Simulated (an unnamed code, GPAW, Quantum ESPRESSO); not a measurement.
# Angle-resolved view of monolayer T-ZrS2, part 8 of 9

Aim: the bands that angle-resolved photoemission would see on monolayer T-ZrS2, and the vacuum level.

unnamed code, Quantum ESPRESSO 7.5 and GPAW 26.7.0; DFT, PBEsol, plane-wave PAW, default files, scalar-relativistic (the session's first sound run).

So far. Step 4 (Bands by layer): The largest force component on a free atom is 0.050 eV/Å, a little over the usual target of 0.03 eV/Å.

## (11) GPAW with atomic orbitals

This step: DFT, PBEsol, PAW datasets of GPAW, numerical atomic orbitals (LCAO), scalar-relativistic (GPAW 26.7.0).

An atomic-orbital basis pays off in large cells; this run shows what it costs in accuracy.

run.py

```python
import json
import numpy as np
from ase import Atoms
from ase.parallel import paropen
from gpaw import GPAW, PW, FermiDirac, Mixer, MixerDif, setup_paths

setup_paths.insert(0, '.')
atoms = Atoms(['S', 'Zr', 'S'],
              cell=[[3.629999, -0.0, 0.0], [-1.815, 3.143671, 0.0], [0.0, 0.0, 17.91564]],
              scaled_positions=[[0.333333, 0.666667, 0.580656], [0.0, 0.0, 0.5], [0.666667, 0.333333, 0.419344]],
              pbc=(True, True, True))
params = dict(mode='lcao',
              xc='PBEsol',
              kpts={'size': (12, 12, 1), 'gamma': True},
              occupations=FermiDirac(0.02),
              nbands=-8,
              maxiter=200,
              txt='gs.txt',
              basis='dzp',
              h=0.2,
              mixer=Mixer(0.05, 8, 80))
atoms.calc = calc = GPAW(**params)
atoms.get_potential_energy()
ef = calc.get_fermi_level()
nk, ns = len(calc.get_ibz_k_points()), calc.get_number_of_spins()
out = dict(free=atoms.get_potential_energy(force_consistent=True), ef=ef, nel=calc.get_number_of_electrons(), cell=atoms.cell[:], frac=atoms.get_scaled_positions(wrap=False),
           eig=[[calc.get_eigenvalues(k, s) for k in range(nk)] for s in range(ns)], forces=atoms.get_forces(apply_constraint=False))
out['v'] = calc.get_electrostatic_potential().mean(axis=(0, 1))
out['site_potential'] = calc.get_atomic_electrostatic_potentials()
dos = calc.dos(shift_fermi_level=False)
e = ef + np.arange(-30, 12, 0.05)
out['e'], out['dos'] = e - ef, dos.raw_dos(e, width=0.12)
kpts = [[0.333333, 0.333333, 0.0], [0.316667, 0.316667, 0.0], [0.3, 0.3, 0.0], [0.283333, 0.283333, 0.0], ..., [0.35, 0.3, 0.0]]  # list cut here
bands = calc.fixed_density(kpts=kpts, symmetry='off', txt='bands.txt')
out['band_e'] = [[bands.get_eigenvalues(k, s) for k in range(len(kpts))] for s in range(ns)]
bands.write('bands.gpw', mode='all')
with paropen('out.json', 'w') as f:
    json.dump(out, f, default=lambda a: a.tolist())
```

The run is started by

```console
$ gpaw-setup -f PBEsol S > setup.log
$ gpaw-setup -f PBEsol Zr > setup.log
$ OMP_NUM_THREADS=1 mpirun -n 4 gpaw python run.py > run.log
```

Numbers of over 12 decimals in the logs are rounded to 6 here.

What it wrote:

```text
__  _  _
 | _ |_)|_||  |
 |__||  | ||/\| - 26.7.0

units:  Angstrom and eV
cores:  4
OpenMP: True

Versions:

Paths:

Git-hashes:

OMP_NUM_THREADS: 1

Environment variables:
  GPAW_CPUPY:          False
  GPAW_DEBUG:          False
  GPAW_MPI_BACKEND:    cgpaw
  GPAW_MPI_OPTIONS:    None
  GPAW_NO_C_EXTENSION: False
  GPAW_NO_GPU_MPI:     False
  GPAW_TRACE:          False
  GPAW_USE_GPUS:       False

Input parameters:
  mode=LCAO(),
  basis={'default': 'dzp'},
  h=0.2,
  kpts=MonkhorstPack(size=(12, 12, 1), gamma=True),
  maxiter=200,
  mixer=Pulay(name='pulay', nmaxold=8, beta=0.05, weight=80, sigma=0.015, g_ss=None),
  nbands=-8,
  occupations=Occupations(name='fermi-dirac', width=0.02, fixmagmom=False),
  xc=XC(name='PBEsol')

         S

       Zr
            S

Atoms  # Å, Bohr magnetons
|   | symbol |         x |        y |         z |    initial magnetic moments |
|---|--------|-----------|----------|-----------|-----------------------------|
| 0 |      S | -0.000002 | 2.095782 | 10.402824 | ( 0.0000,  0.0000,  0.0000) |
| 1 |     Zr |  0.000000 | 0.000000 |  8.957820 | ( 0.0000,  0.0000,  0.0000) |
| 2 |      S |  1.815001 | 1.047889 |  7.512816 | ( 0.0000,  0.0000,  0.0000) |

Unit cell  # Å
| periodic |         x |         y |         z |   lengths |     angles |
|----------|-----------|-----------|-----------|-----------|------------|
|      yes |  3.629999 | -0.000000 |  0.000000 |  3.629999 |  90.000000 |
|      yes | -1.815000 |  3.143671 |  0.000000 |  3.629999 |  90.000000 |
|      yes |  0.000000 |  0.000000 | 17.915640 | 17.915640 | 120.000010 |

Number of symmetries: 2
Symmetry operations  # r_c * U_cc + t_c -> r_c
|   | kind |            matrix            |
|---|------|------------------------------|
| 0 |  E   |  1, 0, 0,  0, 1, 0,  0, 0, 1 |
| 1 |  i   | -1, 0, 0,  0,-1, 0,  0, 0,-1 |

BZ-sampling:
  Number of BZ points: 144
  Number of IBZ points: 74

  Monkhorst-Pack size: [12, 12, 1]
  Monkhorst-Pack shift: [0.041667, 0.041667, 0.0]

K-points  # in reciprocal-cell coordinates
|     |                                coordinates |     weight |
|-----|--------------------------------------------|------------|
|   0 | ( -0.00000000,  -0.00000000,   0.00000000) | 0.00694444 |
|   1 | ( -0.00000000,   0.08333333,   0.00000000) | 0.01388889 |
|   2 | ( -0.00000000,   0.16666667,   0.00000000) | 0.01388889 |
|   3 | ( -0.00000000,   0.25000000,   0.00000000) | 0.01388889 |
|   4 | ( -0.00000000,   0.33333333,   0.00000000) | 0.01388889 |
|   5 | ( -0.00000000,   0.41666667,   0.00000000) | 0.01388889 |
|   6 | ( -0.00000000,   0.50000000,   0.00000000) | 0.00694444 |
|   7 | (  0.08333333,  -0.41666667,   0.00000000) | 0.01388889 |
|   8 | (  0.08333333,  -0.33333333,   0.00000000) | 0.01388889 |
|   9 | (  0.08333333,  -0.25000000,   0.00000000) | 0.01388889 |
| ... |                                            |            |
|  73 | (  0.50000000,   0.50000000,   0.00000000) | 0.00694444 |

basis functions: 55
Spin-components: 1 (collinear spins)
Bands:           20
Projectors:      16
Spin-degeneracy: 2
Datatype:        <class 'complex'>

  Storage: CPU
  Wave functions: 1_302_400 bytes (325_600 per core)

Parallelization:
  kpt:    4
  domain: 1
  band:   1

Density:
  Valence electrons: 24.0
  Components: 1
  Grid points: [16 16 88]
  Charge: 0.0  # |e|

Potential:
  Grid points: [16 16 88]

species:
  S:
    name:    Sulfur
    Z:       16.0
    valence: 6
    core:    10
    charge:  0.0  # [|e|]
    compensation charges:
      type: gauss
      rc: 0.24  # [Å]
      lmax: 2
    cutoffs:
      filter: 1.77  # [Å]
      core: 1.66  # [Å]
    projectors
    | kind |    occ | energy [eV] | rcut [Å] |
    |------|--------|-------------|----------|
    |   3s |  2.000 |     -17.192 |    0.974 |
    |   3p |  4.000 |      -6.978 |    0.979 |
    |    s |        |      10.020 |    0.974 |
    |    p |        |      20.234 |    0.979 |
    |    d |        |       0.000 |    0.900 |

    LCAO basis set for S:
      Name: dzp
      File: S.dzp.basis.gz
      Number of radial functions: 5
      Number of spherical harmonics: 13
        l=0, rc=5.5156 Bohr: 3s-sz confined orbital
        l=1, rc=6.9375 Bohr: 3p-sz confined orbital
        l=0, rc=3.0469 Bohr: 3s-dz split-valence wave
        l=1, rc=3.9375 Bohr: 3p-dz split-valence wave
        l=2, rc=6.9375 Bohr: d-type Gaussian polarization
      Number of RI-basis functions 0

  Zr:
    name:    Zirconium
    Z:       40.0
    valence: 12
    core:    28
    charge:  0.0  # [|e|]
    compensation charges:
      type: gauss
      rc: 0.40  # [Å]
      lmax: 2
    cutoffs:
      filter: 2.39  # [Å]
      core: 1.59  # [Å]
    projectors
    | kind |    occ | energy [eV] | rcut [Å] |
    |------|--------|-------------|----------|
    |   4s |  2.000 |     -54.429 |    1.323 |
    |   5s |  2.000 |      -4.463 |    1.323 |
    |   4p |  6.000 |     -32.434 |    1.334 |
    |   5p |  0.000 |      -1.454 |    1.334 |
    |   4d |  2.000 |      -3.613 |    1.244 |
    |    d |        |      23.598 |    1.244 |

    LCAO basis set for Zr:
      Name: dzp
      File: Zr.dzp.basis.gz
      Number of radial functions: 11
      Number of spherical harmonics: 29
        l=0, rc=3.8594 Bohr: 4s-sz confined orbital
        l=0, rc=10.2031 Bohr: 5s-sz confined orbital
        l=1, rc=4.4531 Bohr: 4p-sz confined orbital
        l=1, rc=13.3594 Bohr: 5p-sz confined orbital
        l=2, rc=7.9062 Bohr: 4d-sz confined orbital
        l=0, rc=2.2969 Bohr: 4s-dz split-valence wave
        l=0, rc=6.2344 Bohr: 5s-dz split-valence wave
        l=1, rc=2.7344 Bohr: 4p-dz split-valence wave
        l=1, rc=8.3594 Bohr: 5p-dz split-valence wave
        l=2, rc=4.6250 Bohr: 4d-dz split-valence wave
        l=1, rc=10.2031 Bohr: p-type Gaussian polarization
      Number of RI-basis functions 0

Reference energy: -119518.249540  # eV

eigensolver:
  <gpaw.new.lcao.eigensolver.LCAOEigensolver object at 0x50f4295f0ce0>
density mixing:
  Pulay-Mixer
  Linear mixing parameters: 0.05
  Old densities: 8
  Fourier metric: weight=80, sigma=0.015

occupation numbers:
  Fermi-Dirac:
    width: 0.0200  # eV

FastPoissonSolver using
    Stencil: 8*3+1=25 point O(h^6) finite-difference Laplacian
    FFT axes: [np.int64(0), np.int64(1), np.int64(2)]
    FST axes: []

xc functional:
  name: PBEsol with 2 nearest neighbor stencil
interpolation: tri-quintic # 5. degree polynomial

         S

       Zr
            S

Atoms  # Å, Bohr magnetons
|   | symbol |         x |        y |         z |    initial magnetic moments |
[...]
|      yes |  3.629999 | -0.000000 |  0.000000 |  3.629999 |  90.000000 |
|      yes | -1.815000 |  3.143671 |  0.000000 |  3.629999 |  90.000000 |
|      yes |  0.000000 |  0.000000 | 17.915640 | 17.915640 | 120.000010 |

Number of symmetries: 2
Symmetry operations  # r_c * U_cc + t_c -> r_c
|   | kind |            matrix            |
|---|------|------------------------------|
| 0 |  E   |  1, 0, 0,  0, 1, 0,  0, 0, 1 |
| 1 |  i   | -1, 0, 0,  0,-1, 0,  0, 0,-1 |

BZ-sampling:
  Number of BZ points: 144
  Number of IBZ points: 74

  Monkhorst-Pack size: [12, 12, 1]
  Monkhorst-Pack shift: [0.041667, 0.041667, 0.0]

K-points  # in reciprocal-cell coordinates
|     |                                coordinates |     weight |
|-----|--------------------------------------------|------------|
|   0 | ( -0.00000000,  -0.00000000,   0.00000000) | 0.00694444 |
|   1 | ( -0.00000000,   0.08333333,   0.00000000) | 0.01388889 |
|   2 | ( -0.00000000,   0.16666667,   0.00000000) | 0.01388889 |
|   3 | ( -0.00000000,   0.25000000,   0.00000000) | 0.01388889 |
|   4 | ( -0.00000000,   0.33333333,   0.00000000) | 0.01388889 |
|   5 | ( -0.00000000,   0.41666667,   0.00000000) | 0.01388889 |
|   6 | ( -0.00000000,   0.50000000,   0.00000000) | 0.00694444 |
|   7 | (  0.08333333,  -0.41666667,   0.00000000) | 0.01388889 |
|   8 | (  0.08333333,  -0.33333333,   0.00000000) | 0.01388889 |
|   9 | (  0.08333333,  -0.25000000,   0.00000000) | 0.01388889 |
| ... |                                            |            |
|  73 | (  0.50000000,   0.50000000,   0.00000000) | 0.00694444 |

basis functions: 55
Spin-components: 1 (collinear spins)
Bands:           20
Projectors:      16
Spin-degeneracy: 2
Datatype:        <class 'complex'>

  Storage: CPU
  Wave functions: 1_302_400 bytes (325_600 per core)

Parallelization:
  kpt:    4
  domain: 1
  band:   1

Density:
  Valence electrons: 24.0
  Components: 1
  Grid points: [16 16 88]
  Charge: 0.0  # |e|

Potential:
  Grid points: [16 16 88]

species:
  S:
    name:    Sulfur
    Z:       16.0
    valence: 6
    core:    10
    charge:  0.0  # [|e|]
    compensation charges:
      type: gauss
      rc: 0.24  # [Å]
      lmax: 2
    cutoffs:
      filter: 1.77  # [Å]
      core: 1.66  # [Å]
    projectors
    | kind |    occ | energy [eV] | rcut [Å] |
    |------|--------|-------------|----------|
    |   3s |  2.000 |     -17.192 |    0.974 |
    |   3p |  4.000 |      -6.978 |    0.979 |
    |    s |        |      10.020 |    0.974 |
    |    p |        |      20.234 |    0.979 |
    |    d |        |       0.000 |    0.900 |

    LCAO basis set for S:
      Name: dzp
      File: S.dzp.basis.gz
      Number of radial functions: 5
      Number of spherical harmonics: 13
        l=0, rc=5.5156 Bohr: 3s-sz confined orbital
        l=1, rc=6.9375 Bohr: 3p-sz confined orbital
        l=0, rc=3.0469 Bohr: 3s-dz split-valence wave
        l=1, rc=3.9375 Bohr: 3p-dz split-valence wave
        l=2, rc=6.9375 Bohr: d-type Gaussian polarization
      Number of RI-basis functions 0

  Zr:
    name:    Zirconium
    Z:       40.0
    valence: 12
    core:    28
    charge:  0.0  # [|e|]
    compensation charges:
      type: gauss
      rc: 0.40  # [Å]
      lmax: 2
    cutoffs:
      filter: 2.39  # [Å]
      core: 1.59  # [Å]
    projectors
    | kind |    occ | energy [eV] | rcut [Å] |
    |------|--------|-------------|----------|
    |   4s |  2.000 |     -54.429 |    1.323 |
    |   5s |  2.000 |      -4.463 |    1.323 |
    |   4p |  6.000 |     -32.434 |    1.334 |
    |   5p |  0.000 |      -1.454 |    1.334 |
    |   4d |  2.000 |      -3.613 |    1.244 |
    |    d |        |      23.598 |    1.244 |

    LCAO basis set for Zr:
      Name: dzp
      File: Zr.dzp.basis.gz
      Number of radial functions: 11
      Number of spherical harmonics: 29
        l=0, rc=3.8594 Bohr: 4s-sz confined orbital
        l=0, rc=10.2031 Bohr: 5s-sz confined orbital
        l=1, rc=4.4531 Bohr: 4p-sz confined orbital
        l=1, rc=13.3594 Bohr: 5p-sz confined orbital
        l=2, rc=7.9062 Bohr: 4d-sz confined orbital
        l=0, rc=2.2969 Bohr: 4s-dz split-valence wave
        l=0, rc=6.2344 Bohr: 5s-dz split-valence wave
        l=1, rc=2.7344 Bohr: 4p-dz split-valence wave
        l=1, rc=8.3594 Bohr: 5p-dz split-valence wave
        l=2, rc=4.6250 Bohr: 4d-dz split-valence wave
        l=1, rc=10.2031 Bohr: p-type Gaussian polarization
      Number of RI-basis functions 0

Reference energy: -119518.249540  # eV

eigensolver:
  <gpaw.new.lcao.eigensolver.LCAOEigensolver object at 0x50f429325910>
density mixing:
  Pulay-Mixer
  Linear mixing parameters: 0.05
  Old densities: 8
  Fourier metric: weight=80, sigma=0.015

occupation numbers:
  Fermi-Dirac:
    width: 0.0200  # eV

FastPoissonSolver using
    Stencil: 8*3+1=25 point O(h^6) finite-difference Laplacian
    FFT axes: [np.int64(0), np.int64(1), np.int64(2)]
    FST axes: []

xc functional:
  name: PBEsol with 2 nearest neighbor stencil
interpolation: tri-quintic # 5. degree polynomial

convergence criteria:
- Maximum [total energy] change in last 3 cyles: 0.0005 eV / valence electron
- Maximum integral of absolute [dens]ity change: 0.0001 electrons / valence electron
- Maximum integral of absolute [eigenst]ate change: 4e-08 eV^2 / valence electron
maximum number of iterations: 200

SCF iterations
|iter     |      energy | eigst |  dens |
|---------|-------------|-------|-------|
|iter:   1|  -20.791180 |      c|       |
|iter:   2|  -20.717155 |      c| -1.21 |
|iter:   3|  -20.490824 |      c| -1.25 |
|iter:   4|  -20.533572 |      c| -1.51 |
|iter:   5|  -20.504640 |      c| -1.55 |
|iter:   6|  -20.475198 |      c| -1.62 |
|iter:   7|  -20.467614 |      c| -2.07 |
|iter:   8|  -20.464140c|      c| -2.35 |
|iter:   9|  -20.464108c|      c| -3.16 |
|iter:  10|  -20.464087c|      c| -3.38 |
|iter:  11|  -20.464087c|      c| -4.16c|

Converged in 11 steps
Energy contributions relative to reference atoms: (reference = -119518.249540)

Energy contributions:
  Kinetic:          28.052824
  Coulomb:         -29.879158
  Zero:              0.130258
  External:          0.000000
  Xc:              -18.768010
  Entropy:          -0.000000
  Spinorbit:         0.000000
  ----------------------------
  Free energy:     -20.464087
  Extrapolated:    -20.464087

dipole moment: (-6.621318, -11.468462, -0.000000)  # |e|*Ang

Fermi level: -2.173
Eigenvalues  # (at kpt = [-0.000, -0.000, 0.000])
| band index |      eig [eV] | occ [0-2] |
|------------|---------------|-----------|
|          0 |       -51.415 |     2.000 |
|        ... |               |           |
|          4 |       -15.238 |     2.000 |
|          5 |       -13.990 |     2.000 |
|          6 |        -6.575 |     2.000 |
|          7 |        -5.436 |     2.000 |
|          8 |        -5.436 |     2.000 |
|          9 |        -3.492 |     2.000 |
|         10 |        -2.562 |     2.000 |
|         11 |        -2.561 |     2.000 |
|         12 |        -1.090 |     0.000 |
|         13 |        -1.089 |     0.000 |
|         14 |        -0.035 |     0.000 |
|         15 |         2.739 |     0.000 |
|         16 |         2.741 |     0.000 |
|         17 |         3.899 |     0.000 |
|         18 |         4.101 |     0.000 |
|         19 |         4.960 |     0.000 |

Gap: 0.926 eV
Transition (v -> c):
  (s=0, k=0, n=11, [-0.00, -0.00, 0.00]) -> (s=0, k=73, n=12, [0.50, 0.50, 0.00])
Direct/indirect transitions are different
Direct gap: 1.471 eV
Transition at: (s=0, k=0, n=11, [-0.00, -0.00, 0.00])

Forces  # eV/Ang
|        x |        y |        z |
|----------|----------|----------|
|  0.00037 | -0.00019 |  0.28568 |  # S    0
|  0.00000 |  0.00000 |  0.00000 |  # Zr   1
| -0.00037 |  0.00019 | -0.28568 |  # S    2

```

This step gave:

* free energy: -20.46 eV
* Fermi energy: -2.173 eV
* gap on the k-mesh: 0.9262 eV
* ionisation potential, upper face: 6.347 eV
* upper vacuum level less the lowest empty level (Kohn–Sham affinity): 5.421 eV
* ionisation potential, lower face: 6.347 eV

A(k,E), total over k along the path and E. Zero: valence-band maximum.

Values in eV⁻¹, 12 rows by 16 columns, each cell a mean:
```
0.29 0.59 0.86 1.04 1.17 0.73 0.29 0.49 0.91 0.89 0.40 0.27 0.27 0.28 0.35 0.28
1.39 1.13 0.95 0.91 0.78 0.36 0.22 0.26 0.56 1.02 1.40 1.48 1.47 1.50 1.51 1.43
1.19 1.40 1.47 1.39 1.38 1.25 1.01 1.15 1.33 0.90 0.42 0.25 0.21 0.27 0.70 1.13
0.18 0.21 0.31 0.47 0.68 1.23 1.60 1.43 0.95 0.86 0.80 0.70 0.65 0.79 0.50 0.18
0.10 0.11 0.14 0.22 0.30 0.53 1.36 0.90 0.37 0.31 0.28 0.34 0.38 0.20 0.11 0.10
0.22 0.41 0.82 0.93 1.47 2.07 1.32 1.78 1.83 1.51 1.43 1.21 1.09 0.66 0.33 0.22
2.16 1.74 1.36 1.49 1.14 0.39 0.32 0.32 0.77 0.73 0.66 0.99 1.07 1.58 1.95 2.16
1.25 1.70 1.73 1.66 1.34 1.48 1.56 1.53 1.38 1.83 2.08 2.03 2.17 1.99 1.68 1.26
1.81 1.56 1.51 1.28 1.33 1.09 0.95 1.00 1.24 1.24 1.19 0.78 0.43 0.63 1.30 1.79
0.15 0.17 0.14 0.12 0.12 0.15 0.19 0.17 0.13 0.12 0.17 0.53 0.75 0.68 0.32 0.16
0.05 0.05 0.05 0.04 0.04 0.04 0.05 0.05 0.04 0.04 0.05 0.06 0.07 0.07 0.06 0.05
0.03 0.03 0.03 0.02 0.02 0.02 0.02 0.02 0.02 0.02 0.03 0.03 0.03 0.03 0.03 0.03
```
Columns: k along the path (Å⁻¹) from 0 to 2.73; rows upwards: E (eV) from -7.31 to 4.86.

Peaks of A(k,E) at the labelled points: for each region the eleven nearest the zero at most, each over 6 % of that point's highest, and the highest may be left out; weight and spread sum the levels within three half widths or 0.3 eV, so near peaks share levels. Peaks of the spectral function, the first 40 of 49 rows:

```
point  weight on  E (eV)  A (1/eV)  weight near the peak  rms spread of levels (eV)
    K      total   -3.49     4.179                     3                      0.088
    K      total   -1.97     3.924                     3                      0.119
    K      total    2.29     1.812                     1                          0
    K      total    3.07     3.308                     2                          0
    K        top   -3.49     1.293                 0.944                      0.091
    K        top   -1.95     1.215                 0.986                      0.125
    K        top    2.29     0.226                 0.119                          0
    K        top    3.07     0.501                 0.303                          0
    K     middle   -3.51     0.697                 0.467                      0.074
    K     middle   -1.99     0.942                 0.602                      0.059
    K     middle    2.29     0.934                 0.519                          0
    K     middle    3.07     1.741                 1.058                          0
    Γ      total   -4.01     1.709                     1                          0
    Γ      total   -2.87     3.273                     2                          0
    Γ      total   -0.93     1.802                     1                          0
    Γ      total    0.01     3.339                     2                      0.001
    Γ      total    1.47     3.324                     2                          0
    Γ      total    2.53     1.749                     1                          0
    Γ        top   -4.01     0.435                 0.257                          0
    Γ        top   -2.87     0.715                 0.433                          0
    Γ        top   -0.93     0.548                 0.301                          0
    Γ        top    0.01     1.292                 0.791                      0.001
    Γ        top    1.47     0.371                 0.204                          0
    Γ        top    2.53     0.478                 0.283                          0
    Γ     middle   -4.01     0.641                 0.379                          0
    Γ     middle   -2.87     1.119                 0.687                          0
    Γ     middle   -0.93     0.311                 0.174                          0
    Γ     middle    0.01     0.191                 0.087                      0.001
    Γ     middle    1.47     1.697                 1.054                          0
    Γ     middle    2.53     0.335                 0.168                          0
    M      total   -4.57     1.662                     1                          0
    M      total   -2.93     2.331                     3                       0.21
    M      total   -2.57     3.147                     3                       0.21
    M      total   -1.17     2.528                     2                      0.113
    M      total    0.93     1.661                     1                          0
    M      total    3.31     2.057                     2                      0.171
    M      total    3.59     2.056                     2                      0.171
    M        top   -4.57     0.477                 0.286                          0
    M        top   -2.95     0.783                 0.935                      0.216
    M        top   -2.59     0.928                 0.935                      0.216
```

[end of part 8 of 9]

[Logs are printed without paths, hosts, clocks, repeated set-up lines and the standing remarks that a program may print on its own settings, such as how far it seeks lower states.]

[Hosts, paths, dates, database ids (printed as entryN), source tags and the programs' standing remarks are cut or masked in the printed files.]

[Maps of the electrostatic potential energy from the unnamed code leave out the sawtooth potential of an applied field or a dipole correction, so their vacuum need not be flat; work functions include it.]
